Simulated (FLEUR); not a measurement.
# ErZn: parallel and opposed starts, part 3 of 3

Does ErZn prefer parallel or opposed moments?

FLEUR MaX-R8.1; PBE with U = 8.2 eV, J = 0.7 eV on Er f; all-electron FLAPW, Dirac cores, scalar-relativistic bands.

So far, largest spin moment in the muffin-tin sphere (μB): step 2 (start 1: ferro +) 3.23; step 3 (start 2: antiferro q=(0,1/2,1/2) +-) 3.09; step 4 (order 3, typed as antiferro q=(0,0,1/2) +-) 3.16.

### 6. Energies of the orders

Free energies are divided by the number of seeded atoms, so that cells of unlike size compare. Wavevectors q in the names are fractions of the primitive cell's reciprocal vectors.

Orders:

| start | final state | typed order kept | energy over the lowest (meV a seeded atom) | largest sphere moment (μB) | net moment (μB a primitive cell) | mesh matched | CPU time (s) |
| --- | --- | --- | --- | --- | --- | --- | --- |
| ferro + | ferromagnetic | yes | 0 | 3.229 | 3.435 | yes | 75.31 |
| antiferro q=(0,1/2,1/2) +- | antiferromagnetic | yes | 26.37 | 3.094 | 0 | yes | 270.5 |
| antiferro q=(0,0,1/2) +- | antiferromagnetic | yes | 13.55 | 3.162 | 8.68e-5 | yes | 215.7 |

### 7. Spin–orbit coupling, moments along [001]

Spin–orbit coupling ties the spins to the lattice and lets orbital moments form.

A new self-consistent run of the start ferro +, with the moments along z. Here n_mmp_mat seeds f states of whole m by Hund's three rules. The k list default-1 (kpts.xml, not shown) is a Γ-centred 6×6×6 mesh.

inp.xml reads:

```
<?xml version="1.0" encoding="UTF-8" standalone="no"?>
<fleurInput fleurInputVersion="0.39">
   <comment>
      ErZn
   </comment>
   <calculationSetup>
      <cutoffs Kmax="3.6" Gmax="10.8" GmaxXC="10.8" numbands="74"/>
      <scfLoop itmax="130" minDistance="0.0001" maxIterBroyd="15" imix="Anderson" alpha="0.05" precondParam="0.0" spinf="2.0" sdNocoIR="T"/>
      <coreElectrons ctail="T" frcor="F" kcrel="0" coretail_lmax="0"/>
      <xcFunctional name="pbe" relativisticCorrections="F"/>
      <magnetism jspins="2"/>
      <soc l_soc="T" theta="0.0" phi="0.0" spav="F"/>
      <expertModes spex="0" secvar="F"/>
      <geometryOptimization l_f="F" forcealpha="1.0" forcemix="BFGS" epsdisp="0.00001" epsforce="0.00001"/>
      <ldaU l_linMix="F" mixParam="0.05" spinf="1.0"/>
   </calculationSetup>
   <cell>
      <bzIntegration valenceElectrons="34.0" mode="hist" fermiSmearingEnergy="0.00183747">
         <kPointListSelection listName="default-1"/>
         <xi:include xmlns:xi="http://www.w3.org/2001/XInclude" href="kpts.xml"> </xi:include>
      </bzIntegration>
      <xi:include xmlns:xi="http://www.w3.org/2001/XInclude" href="sym.xml"> </xi:include>
      <bulkLattice scale="1.0">
         <bravaisMatrix>
            <row-1>    6.6289670977444501     0.0000000000000000     0.0000000000000000</row-1>
            <row-2>    0.0000000000000000     6.6289670977444501     0.0000000000000000</row-2>
            <row-3>    0.0000000000000000     0.0000000000000000     6.6289670977444501</row-3>
         </bravaisMatrix>
      </bulkLattice>
   </cell>
   <atomSpecies>
      <species name="Erbium (Er3.000" element="Er" atomicNumber="68">
         <mtSphere radius="2.8" gridPoints="925" logIncrement="0.014"/>
         <atomicCutoffs lmax="10" lnonsphr="8"/>
         <electronConfig flipSpins="F">
            <coreConfig>(1s1/2) (2s1/2) (2p1/2) (2p3/2) (3s1/2) (3p1/2) (3p3/2) (4s1/2) (3d3/2) (3d5/2) (4p1/2) (4p3/2) (4d3/2) (4d5/2)</coreConfig>
            <valenceConfig>(5s1/2) (5p1/2) (5p3/2) (6s1/2) (4f5/2) (4f7/2)</valenceConfig>
            <stateOccupation state="(4f5/2)" spinUp="3.0" spinDown="2.1428571428571"/>
            <stateOccupation state="(4f7/2)" spinUp="4.0" spinDown="2.8571428571429"/>
         </electronConfig>
         <energyParameters s="6" p="6" d="5" f="4"/>
         <ldaU l="3" U="8.2" J="0.7" l_amf="F"/>
         <lo type="SCLO" l="0" n="5" eDeriv="0"/>
         <lo type="SCLO" l="1" n="5" eDeriv="0"/>
      </species>
      <species name="Zinc (Zn)" element="Zn" atomicNumber="30">
         <mtSphere radius="2.8" gridPoints="925" logIncrement="0.014"/>
         <atomicCutoffs lmax="10" lnonsphr="8"/>
         <electronConfig flipSpins="F">
            <coreConfig>(1s1/2) (2s1/2) (2p1/2) (2p3/2) (3s1/2) (3p1/2) (3p3/2)</coreConfig>
            <valenceConfig>(4s1/2) (3d3/2) (3d5/2)</valenceConfig>
         </electronConfig>
         <energyParameters s="4" p="4" d="3" f="4"/>
      </species>
   </atomSpecies>
   <atomGroups>
      <atomGroup species="Erbium (Er3.000">
         <relPos label="                   1">.0000000000 .0000000000 .0000000000</relPos>
         <force calculate="T" relaxXYZ="TTT"/>
      </atomGroup>
      <atomGroup species="Zinc (Zn)">
         <relPos label="                   2">1.000/2.000 1.000/2.000 1.000/2.000</relPos>
         <force calculate="T" relaxXYZ="TTT"/>
      </atomGroup>
   </atomGroups>
   <output dos="F" band="F" slice="F">
      <bandDOS minEnergy="-.5*Htr" maxEnergy="0.5*Htr" sigma="0.015" storeEVData="T"/>
      <plotting iplot="0" polar="F">
         <plot TwoD="T" vec1="  1.0  0.0  0.0" vec2="  0.0  1.0  0.0" vec3="  0.0  0.0  1.0" zero="  0.0  0.0  0.0" file="plot"/>
      </plotting>
      <moessbauerParams electricFieldGradient="F" isomerShift="F" coreHyperfine="F" valenceHyperfine="F"/>
   </output>
</fleurInput>
```

crystal.txt reads:

```
ErZn
&input film=F cartesian=F /
3.50789832000  0.00000000000  0.00000000000
0.00000000000  3.50789832000  0.00000000000
0.00000000000  0.00000000000  3.50789832000
1.8897261246
1.0 1.0 1.0

2
68 0.00000000000  0.00000000000  0.00000000000 : 3.000
30 0.50000000000  0.50000000000  0.50000000000

&soc 0.0000000 0.0000000 /
&kpt div1=6 div2=6 div3=6 gamma=T /
```

Command:

```sh
$ OMP_NUM_THREADS=1 inpgen -f crystal.txt > inpgen.log  # inp.xml is then edited as shown
$ OMP_NUM_THREADS=1 mpirun -n 4 fleur_MPI > fleur.log
```

Output:

```text
[banner, memory and clock lines left out]
Welcome to FLEUR        (www.flapw.de)
      MaX-Release 8.1          (www.max-centre.eu)

 ========== k-point set info ==========
 Selected k-point list: default-1
 k-point list type: mesh
 6 x 6 x 6
 Number of k points: 44

 [... set-up left out ...]
 Iteration:     1   Distance:      34.83529199 me/bohr^3
 Iteration:     2   Distance:      31.12303538 me/bohr^3
 Iteration:     3   Distance:      27.48090894 me/bohr^3
 Iteration:     4   Distance:      76.83347516 me/bohr^3
 Iteration:     5   Distance:      46.40059851 me/bohr^3
 Iteration:     6   Distance:      45.87025008 me/bohr^3
 Invalid elements in DFT+U matrix after mixing:
 Reset of history
 Iteration:     7   Distance:      40.32005983 me/bohr^3
 Iteration:     8   Distance:       4.39361788 me/bohr^3
 Iteration:     9   Distance:       3.87085370 me/bohr^3
 Iteration:    10   Distance:       2.26147912 me/bohr^3
[... 32 iterations left out ...]
 Iteration:    43   Distance:       0.00214070 me/bohr^3
 Iteration:    44   Distance:       0.00211844 me/bohr^3
 Iteration:    45   Distance:       0.00116112 me/bohr^3
 Iteration:    46   Distance:       0.00080424 me/bohr^3
 Iteration:    47   Distance:       0.00073439 me/bohr^3
 Iteration:    48   Distance:       0.00063634 me/bohr^3
 Iteration:    49   Distance:       0.00031313 me/bohr^3
 Iteration:    50   Distance:       0.00014619 me/bohr^3
 Iteration:    51   Distance:       0.00014099 me/bohr^3
 Iteration:    52   Distance:       0.00007660 me/bohr^3

 ********************************************************************
 Run finished successfully
 Stop message:
   all done
 ********************************************************************

--- out.xml (last complete iteration) ---
<iteration numberForCurrentRun="   52" overallNumber="   52">
         [... left out ...]
         <bandgap value="0.0000000000" units="eV"/>
         <sumValenceSingleParticleEnergies value="-5.9659750739" units="Htr"/>
         <FermiEnergy value="0.2902392190" units="Htr"/>
         [... left out ...]
         <magneticMomentsInMTSpheres units="muBohr">
            <globalMagMoment atomType="1" vec="0.00000   0.00000   3.17074"/>
            <globalMagMoment atomType="2" vec="0.00000   0.00000   0.03381"/>
         </magneticMomentsInMTSpheres>
         <orbitalMomentsInMTSpheres units="muBohr">
            <globalMagMoment atomType="1" vec="0.00000   0.00000   5.94074"/>
            <globalMagMoment atomType="2" vec="0.00000   0.00000  -0.00122"/>
         </orbitalMomentsInMTSpheres>
         [... left out ...]
         <totalEnergy value="   -14895.9373068221" units="Htr">
            <sumOfEigenvalues value="    -9064.1103489469">
               <coreElectrons value="-9058.1443738730"/>
               <valenceElectrons value="-5.9659750739"/>
            </sumOfEigenvalues>
         [... left out ...]
            <freeEnergy value="-14895.9378729560"/>
            <extrapolationTo0K value="-14895.9375898890"/>
         </totalEnergy>
         [... left out ...]
         <ldaUDensityMatrixConvergence>
            <distance spin="1" distance="0.000000"/>
            <distance spin="2" distance="0.000002"/>
         </ldaUDensityMatrixConvergence>
         <densityConvergence units="me/bohr^3">
            <chargeDensity spin="1" distance="0.0000526263"/>
            <chargeDensity spin="2" distance="0.0000441428"/>
            <overallChargeDensity distance="0.0000597422"/>
            <spinDensity distance="0.0000765971"/>
         </densityConvergence>
      </iteration>
```

Wall time 1.9 min (4 MPI ranks of Intel Xeon Platinum 8375C at 2.90GHz (Ice Lake), shared host); peak memory 0.37 GiB; 7.4 min of CPU time.

This step gave:

- free energy: -405339.1190 eV
- program's band gap on this mesh (in a metal only a level spacing): 0 eV
- magnetization: 3.341 μB
- final state: ferromagnetic
- largest moment: 3.171 μB
- orbital moment along the spin: 5.941 μB

Orbital moment in the sphere, along the spin axis by atom:

| atom | orbital moment in the sphere, along the spin axis (μB) |
| --- | --- |
| Er1 | 5.94 |
| Zn2 | 0.00 |

### 8. Summary of results

| Property | Result |
| --- | --- |
| lowest state found | ferromagnetic (typed ferro +) |
| largest site spin moment | 3.23 μB |
| next finished state | antiferromagnetic, 13.5 meV a seeded atom higher |
| orbital moment on the atom of largest spin, along its spin (spin–orbit run) | 5.94 μB |
| spin plus orbital moment | Er 9.11 μB |

What this shows: The lowest state found is ferromagnetic, reached from the start ferro +, with moments up to 3.23 μB. The next finished state costs 14 meV a seeded atom. The orbital moment is parallel to the spin, as Hund's third rule has it for a shell over half filled. The f shell was seeded by Hund's rules, so the run need not end in the lowest state; crystal-field states that mix several m can carry less. Only 3 starts were tried; other patterns of signs, canted and longer-period orders were not. Open f shells have many stationary orbital fillings, so the state need not be the lowest, and spin-only moments miss the orbital part.

[Logs and program files are shortened in this print: banners, set-up blocks, solver, clock and traceback lines can be left out without a mark of their own.]

[Logs are printed without paths, hosts, clocks, repeated set-up lines and the standing remarks that a program may print on its own settings, such as how far it seeks lower states.]

[Hosts, paths, dates, database ids (printed as entryN), source tags and the programs' standing remarks are cut or masked in the printed files.]

[Where a cell is said to come from a database of computed structures, the database is the Materials Project.]
